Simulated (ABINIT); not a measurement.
# SnS2 (Berndtite-2T): a self-consistent loop beyond G0W0, cycle by cycle, part 2 of 3

Wanted: G0W0 and self-consistent gaps of SnS2 (Berndtite-2T), with the cost of the cycles.

ABINIT 10.8.3; PBE and many-body steps on it, plane waves. Known limits of the many-body steps: not at the basis limit; no spin-orbit coupling; coarse k mesh.

So far. Step 5 (evGW0, cycle 1): Against G0W0 in ABINIT (3×3×2 mesh, 193 bands, screening to 163.3 eV, Godby-Needs plasmon pole), the gap moves by +0.257 eV. This first cycle still uses the starting levels; it takes the full correction, at all points of the mesh, and its linearised value is 2.817 eV. Step 6 (evGW0, cycle 2): Against the cycle before, the gap moves by −0.160 eV.

The database entry behind the starting cell differs from later determinations by our own check (c about 0.5 % short), so it need not match the best structure at ambient conditions.

### 7. evGW0, cycle 3

Level of this step: evGW0 on PBE, plane waves, norm-conserving pseudopotentials (ABINIT).

File run.abi:

```
acell 3*1.0 Angstrom
rprim 
  3.639000000016 -0.000000000004 0.000000000000
  -1.819500000005 3.151466444388 0.000000000000
  0.000000000000 0.000000000000 5.868000000000
ntypat 2
znucl 50 16
natom 3
typat 1 2 2
xred 
  0.000000000000 0.000000000000 0.000000000000
  0.333333333333 0.666666666667 0.250000000000
  0.666666666667 0.333333333333 0.750000000000
pp_dirpath "pseudos"
pseudos "Sn.upf, S.upf"
ecut 38
ngkpt 3 3 2
nshiftk 1
shiftk 0 0 0
kptopt 1
chksymbreak 0
istwfk *1
occopt 1
irdwfk 1
optdriver 4
nband 193
gwcalctyp 10
ecutsigx 38
symsigma 1
nkptgw 6
kptgw 
  0.0000000000 0.0000000000 0.0000000000
  0.3333333333 0.0000000000 0.0000000000
  0.3333333333 0.3333333333 0.0000000000
  0.0000000000 0.0000000000 0.5000000000
  0.3333333333 0.0000000000 0.5000000000
  0.3333333333 0.3333333333 0.5000000000
bdgw 
  12 21
  12 21
  12 21
  12 21
  12 21
  12 21
ecuteps 6
irdscr 1
ppmodel 1
irdqps 1
indata_prefix "in"
outdata_prefix "out"
tmpdata_prefix "tmp"
```

The run is started by

```console
> OMP_NUM_THREADS=1 mpirun -n 4 abinit run.abi > log
```

The program printed:

```text
.Version 10.8.3 of ABINIT. v10.8.2 released Aug 2026.

 Symmetries : space group P-3 m 1 (#164); Bravais hP (primitive hexag.)
[... echo of the input left out ...]
== DATASET  1 ==================================================================
-   mpi_nproc: 4, omp_nthreads: 1 (-1 if OMP is not activated)

--- !DatasetInfo
iteration_state: {dtset: 1, }
dimensions: {natom: 3, nkpt: 6, mband: 193, nsppol: 1, nspinor: 1, nspden: 1, mpw: 5155, }
cutoff_energies: {ecut:  38.0, pawecutdg:  -1.0, }
[...]
.  kptgw no:  4; Maximum DeltaE = (  -0.008   0.000) for band index:  7
.  kptgw no:  5; Maximum DeltaE = (   0.028   0.001) for band index:  1
.  kptgw no:  6; Maximum DeltaE = (  -0.006   0.000) for band index:  7

== END DATASET(S) ==============================================================
================================================================================

 -outvars: echo values of variables after computation  --------
           etotal      0.0000000000E+00
            nband         193
             nkpt           6
          spgroup         164
 [... the other variables as echoed above ...]

 Calculation completed.
```

Run time: 2.2 min. Hardware: 4 MPI ranks of Intel Xeon 6975P-C (Granite Rapids), shared host; peak memory 1.1 GiB.

This step gave:

- quasiparticle gap on the mesh: 2.936 eV
- gap of the density functional on the mesh: 1.903 eV
- k of the valence top: 0, 0, 0
- k of the conduction bottom: 0.3333, 0, 0.5
- least direct quasiparticle gap on the computed points: 3.032 eV

Against the cycle before, the gap moves by +0.022 eV.

### 8. evGW0, cycle 4

run.abi is that of step 7.

The program printed:

```text
.Version 10.8.3 of ABINIT. v10.8.2 released Aug 2026.

 Symmetries : space group P-3 m 1 (#164); Bravais hP (primitive hexag.)
[... echo of the input left out ...]
== DATASET  1 ==================================================================
-   mpi_nproc: 4, omp_nthreads: 1 (-1 if OMP is not activated)

--- !DatasetInfo
iteration_state: {dtset: 1, }
dimensions: {natom: 3, nkpt: 6, mband: 193, nsppol: 1, nspinor: 1, nspden: 1, mpw: 5155, }
cutoff_energies: {ecut:  38.0, pawecutdg:  -1.0, }
[...]
.  kptgw no:  4; Maximum DeltaE = (   0.001   0.000) for band index:  7
.  kptgw no:  5; Maximum DeltaE = (  -0.009   0.001) for band index:  1
.  kptgw no:  6; Maximum DeltaE = (  -0.001   0.000) for band index:  1

== END DATASET(S) ==============================================================
================================================================================

 -outvars: echo values of variables after computation  --------
           etotal      0.0000000000E+00
            nband         193
             nkpt           6
          spgroup         164
 [... the other variables as echoed above ...]

 Calculation completed.
```

It took 2.3 min on 4 MPI ranks; peak memory 1.1 GiB; 9 min of CPU time.

Numbers from this step:

* quasiparticle gap on the mesh: 2.933 eV
* gap of the density functional on the mesh: 1.903 eV
* k of the valence top: 0, 0, 0
* k of the conduction bottom: 0.3333, 0, 0.5
* least direct quasiparticle gap on the computed points: 3.030 eV

Against the cycle before, the gap moves by −0.003 eV.

### 9. Screening, 3×3×2 mesh, 193 bands, screening to 163.3 eV

This step: RPA screening on PBE, plane waves, norm-conserving pseudopotentials.

File run.abi:

```
acell 3*1.0 Angstrom
rprim 
  3.639000000016 -0.000000000004 0.000000000000
  -1.819500000005 3.151466444388 0.000000000000
  0.000000000000 0.000000000000 5.868000000000
ntypat 2
znucl 50 16
natom 3
typat 1 2 2
xred 
  0.000000000000 0.000000000000 0.000000000000
  0.333333333333 0.666666666667 0.250000000000
  0.666666666667 0.333333333333 0.750000000000
pp_dirpath "pseudos"
pseudos "Sn.upf, S.upf"
ecut 38
ngkpt 3 3 2
nshiftk 1
shiftk 0 0 0
kptopt 1
chksymbreak 0
istwfk *1
occopt 1
irdwfk 1
optdriver 3
nband 193
ecuteps 6
inclvkb 2
awtr 1
symchi 1
gwcalctyp 10
mbpt_sciss 1.075 eV
nqptdm 1
qptdm 
  0 0 0
indata_prefix "in"
outdata_prefix "out"
tmpdata_prefix "tmp"
```

The program printed:

```text
.Version 10.8.3 of ABINIT. v10.8.2 released Aug 2026.

 Symmetries : space group P-3 m 1 (#164); Bravais hP (primitive hexag.)
[... echo of the input left out ...]
== DATASET  1 ==================================================================
-   mpi_nproc: 4, omp_nthreads: 1 (-1 if OMP is not activated)

--- !DatasetInfo
iteration_state: {dtset: 1, }
dimensions: {natom: 3, nkpt: 6, mband: 193, nsppol: 1, nspinor: 1, nspden: 1, mpw: 5155, }
cutoff_energies: {ecut:  38.0, pawecutdg:  -1.0, }
electrons: {nelect:   3.40000000E+01, charge:   0.00000000E+00, occopt:   1.00000000E+00, tsmear:   1.00000000E-02, }

 SCREENING: Calculation of the susceptibility and dielectric matrices

 Based on a program developped by R.W. Godby, V. Olevano, G. Onida, and L. Reining.
 Incorporated in ABINIT by V. Olevano, G.-M. Rignanese, and M. Torrent.
.Using double precision arithmetic ; gwpc =  8

[... cell and pseudopotentials left out ...]
--------------------------------------------------------------------------------

 ==== K-mesh for the wavefunctions ====
 Number of points in the irreducible wedge :     6
[... list of points left out ...]
 Together with 12 symmetry operations and time-reversal symmetry
 yields    18 points in the full Brillouin Zone.

 ==== Q-mesh for the screening function ====
 Number of points in the irreducible wedge :     6
[... list of points left out ...]
 Together with 12 symmetry operations and time-reversal symmetry
 yields    18 points in the full Brillouin Zone.

 setmesh: FFT mesh size selected  =    24x   24x   45
          total number of points  =        25920

 vcoul_init : cutoff-mode = AUXILIARY_FUNCTION
 q-points for optical limit:   1
     1)      0.000010    0.000020    0.000030

 Dielectric matrix will be calculated only for some
 selected q points provided by the user through the input variables
 nqptdm and qptdm

- screening: taking advantage of time-reversal symmetry
- Maximum band index for partially occupied states nbvw = 17
- Remaining bands to be divided among processors   nbcw = 176
- Number of bands treated by each node ~44

 rdqps: reading QP wavefunctions of the previous step
        looking for file in_QPS
 file not found, 1st iteration initialized with KS eigenelements

 screening : performing a first self-consistency
 update of the energies in W by a scissor operator
 applying a scissor operator of [eV] :   1.075

 Number of electrons calculated from density =   34.0000; Expected =   34.0000
 average of density, n =  0.074868
 r_s =    1.4719
 omega_plasma =   26.3939 [eV]

 calculating chi0 at frequencies [eV] :
  1    0.000000E+00    0.000000E+00
  2    0.000000E+00    2.639395E+01

--------------------------------------------------------------------------------
  q-point number  1        q = ( 0.000000, 0.000000, 0.000000) [r.l.u.]
--------------------------------------------------------------------------------
[... chi0 elements left out ...]
 For q-point:  0.000010 0.000020 0.000030
  dielectric constant =   9.0409
  dielectric constant without local fields =  10.3774

  Average fulfillment of the sum rule on Im[epsilon] for q-point    1 :     77.67  [%]
[... wings left out ...]
== END DATASET(S) ==============================================================
================================================================================

 -outvars: echo values of variables after computation  --------
           etotal      0.0000000000E+00
            nband         193
             nkpt           6
          spgroup         164
 [... the other variables as echoed above ...]

 Calculation completed.
```

The job ended after 33 s (4 MPI ranks; peak memory 1 GiB; 2.2 min of CPU time).

This step gave:

- ε∞ with local fields, on this mesh, along the program's q direction: 9.041
- the same without local fields: 10.38
- plasma frequency: 26.39 eV
- plane waves in the screening matrix: 313

This screening uses the functional's bands under a rigid shift, the mean opening of the cycle before.

### 10. Screening, 3×3×2 mesh, 193 bands, screening to 163.3 eV

This step: RPA screening on PBE from quasiparticle energies, plane waves, norm-conserving pseudopotentials.

run.abi: that of step 9 with these lines changed.

```diff
@@ -30,7 +30,11 @@
 symchi 1
+irdqps 1
 gwcalctyp 10
-mbpt_sciss 1.075 eV
-nqptdm 1
+nqptdm 5
 qptdm 
-  0 0 0
+  0.3333333333 0.0000000000 0.0000000000
+  0.3333333333 0.3333333333 0.0000000000
+  0.0000000000 0.0000000000 0.5000000000
+  0.3333333333 0.0000000000 0.5000000000
+  0.3333333333 0.3333333333 0.5000000000
 indata_prefix "in"
```

File mrgscr.stdin:

```
2
merged
q0_SCR
out_SCR
1
```

The run is started by

```console
> OMP_NUM_THREADS=1 mpirun -n 4 abinit run.abi > log; mrgscr < mrgscr.stdin
```

The program printed:

```text
.Version 10.8.3 of ABINIT. v10.8.2 released Aug 2026.

 Symmetries : space group P-3 m 1 (#164); Bravais hP (primitive hexag.)
[... echo of the input left out ...]
== DATASET  1 ==================================================================
-   mpi_nproc: 4, omp_nthreads: 1 (-1 if OMP is not activated)

--- !DatasetInfo
iteration_state: {dtset: 1, }
dimensions: {natom: 3, nkpt: 6, mband: 193, nsppol: 1, nspinor: 1, nspden: 1, mpw: 5155, }
cutoff_energies: {ecut:  38.0, pawecutdg:  -1.0, }
[...]
q-point number  1        q = ( 0.333333, 0.000000, 0.000000) [r.l.u.]
--------------------------------------------------------------------------------
[... chi0 elements left out ...]
  Average fulfillment of the sum rule on Im[epsilon] for q-point    2 :     80.92  [%]

--------------------------------------------------------------------------------
  q-point number  2        q = ( 0.333333, 0.333333, 0.000000) [r.l.u.]
--------------------------------------------------------------------------------
[... chi0 elements left out ...]
  Average fulfillment of the sum rule on Im[epsilon] for q-point    3 :     78.58  [%]

 [... 3 further q-points ...]
```

It took 37 s on 4 MPI ranks; peak memory 1 GiB.

This step gave:

| Quantity | Value |
| --- | --- |
| plasma frequency | 26.39 eV |
| plane waves in the screening matrix | 313 |

This screening reads the quasiparticle levels of the cycle before.

### 11. evGW, cycle 1

This step: evGW on PBE, plane waves, norm-conserving pseudopotentials.

run.abi: that of step 10 with these lines changed.

```diff
@@ -24,12 +24,10 @@
 irdwfk 1
-optdriver 3
+optdriver 4
 nband 193
-ecuteps 6
-inclvkb 2
-awtr 1
-symchi 1
-irdqps 1
 gwcalctyp 10
-nqptdm 5
-qptdm 
+ecutsigx 38
+symsigma 1
+nkptgw 6
+kptgw 
+  0.0000000000 0.0000000000 0.0000000000
   0.3333333333 0.0000000000 0.0000000000
@@ -39,2 +37,13 @@
   0.3333333333 0.3333333333 0.5000000000
+bdgw 
+  12 21
+  12 21
+  12 21
+  12 21
+  12 21
+  12 21
+ecuteps 6
+irdscr 1
+ppmodel 1
+irdqps 1
 indata_prefix "in"
```

The run is started by

```console
> OMP_NUM_THREADS=1 mpirun -n 4 abinit run.abi > log
```

The program printed:

```text
.Version 10.8.3 of ABINIT. v10.8.2 released Aug 2026.

 Symmetries : space group P-3 m 1 (#164); Bravais hP (primitive hexag.)
[... echo of the input left out ...]
== DATASET  1 ==================================================================
-   mpi_nproc: 4, omp_nthreads: 1 (-1 if OMP is not activated)

--- !DatasetInfo
iteration_state: {dtset: 1, }
dimensions: {natom: 3, nkpt: 6, mband: 193, nsppol: 1, nspinor: 1, nspden: 1, mpw: 5155, }
cutoff_energies: {ecut:  38.0, pawecutdg:  -1.0, }
[...]
.  kptgw no:  4; Maximum DeltaE = (   0.092   0.000) for band index:  1
.  kptgw no:  5; Maximum DeltaE = (   0.132   0.010) for band index:  1
.  kptgw no:  6; Maximum DeltaE = (  -0.139   0.003) for band index:  2

== END DATASET(S) ==============================================================
================================================================================

 -outvars: echo values of variables after computation  --------
           etotal      0.0000000000E+00
            nband         193
             nkpt           6
          spgroup         164
 [... the other variables as echoed above ...]

 Calculation completed.
```

The job ended after 2.4 min (4 MPI ranks; peak memory 1.1 GiB; 9.6 min of CPU time).

This step gave:

| Property | Result |
| --- | --- |
| quasiparticle gap on the mesh | 3.084 eV |
| gap of the density functional on the mesh | 1.903 eV |
| k of the valence top | 0, 0, 0 |
| k of the conduction bottom | 0.3333, 0, 0.5 |
| least direct quasiparticle gap on the computed points | 3.185 eV |

Against G0W0 in ABINIT (3×3×2 mesh, 193 bands, screening to 163.3 eV, Godby-Needs plasmon pole), the gap moves by +0.267 eV.

### 12. Screening, 3×3×2 mesh, 193 bands, screening to 163.3 eV

This step: RPA screening on PBE, plane waves, norm-conserving pseudopotentials.

File run.abi:

```
acell 3*1.0 Angstrom
rprim 
  3.639000000016 -0.000000000004 0.000000000000
  -1.819500000005 3.151466444388 0.000000000000
  0.000000000000 0.000000000000 5.868000000000
ntypat 2
znucl 50 16
natom 3
typat 1 2 2
xred 
  0.000000000000 0.000000000000 0.000000000000
  0.333333333333 0.666666666667 0.250000000000
  0.666666666667 0.333333333333 0.750000000000
pp_dirpath "pseudos"
pseudos "Sn.upf, S.upf"
ecut 38
ngkpt 3 3 2
nshiftk 1
shiftk 0 0 0
kptopt 1
chksymbreak 0
istwfk *1
occopt 1
irdwfk 1
optdriver 3
nband 193
ecuteps 6
inclvkb 2
awtr 1
symchi 1
gwcalctyp 10
mbpt_sciss 1.230 eV
nqptdm 1
qptdm 
  0 0 0
indata_prefix "in"
outdata_prefix "out"
tmpdata_prefix "tmp"
```

The program printed:

```text
.Version 10.8.3 of ABINIT. v10.8.2 released Aug 2026.

 Symmetries : space group P-3 m 1 (#164); Bravais hP (primitive hexag.)
[... echo of the input left out ...]
== DATASET  1 ==================================================================
-   mpi_nproc: 4, omp_nthreads: 1 (-1 if OMP is not activated)

--- !DatasetInfo
iteration_state: {dtset: 1, }
dimensions: {natom: 3, nkpt: 6, mband: 193, nsppol: 1, nspinor: 1, nspden: 1, mpw: 5155, }
cutoff_energies: {ecut:  38.0, pawecutdg:  -1.0, }
[...]
[... chi0 elements left out ...]
 For q-point:  0.000010 0.000020 0.000030
  dielectric constant =   8.8257
  dielectric constant without local fields =  10.1130

  Average fulfillment of the sum rule on Im[epsilon] for q-point    1 :     78.03  [%]
[... wings left out ...]
== END DATASET(S) ==============================================================
================================================================================

 -outvars: echo values of variables after computation  --------
           etotal      0.0000000000E+00
            nband         193
             nkpt           6
          spgroup         164
 [... the other variables as echoed above ...]

 Calculation completed.
```

It took 32 s on 4 MPI ranks; peak memory 1.1 GiB.

Numbers from this step:

```yaml
eps_infinity_with_local_fields_on_this_mesh_along_the_program_s_q_direction: 8.826
the_same_without_local_fields: 10.11
plasma_frequency: 26.39 eV
plane_waves_in_the_screening_matrix: 313
```

This screening uses the functional's bands under a rigid shift, the mean opening of the cycle before.

(Part 2 of 3 ends here.)

[Paths, hosts, dates, memory and timing lines, banners, echoed tables and standing remarks are left out of the program output.]

[Logs are printed without paths, hosts, clocks, repeated set-up lines and the standing remarks that a program may print on its own settings, such as how far it seeks lower states.]

[Runs of the session that timed out or met a known fault of the program may be left out.]

[Hosts, paths, dates, database ids (printed as entryN), source tags and the programs' standing remarks are cut or masked in the printed files.]

[G0W0 gaps are taken among the corrected bands and points alone; a level outside them can change the order at an edge.]

[Where the unnamed code stands beside ABINIT at settings called matched, ABINIT's density can come from a denser mesh and the files from another edition; pairs whose starting gaps differed by over 0.03 eV were left out, so agreement reads better than it is.]
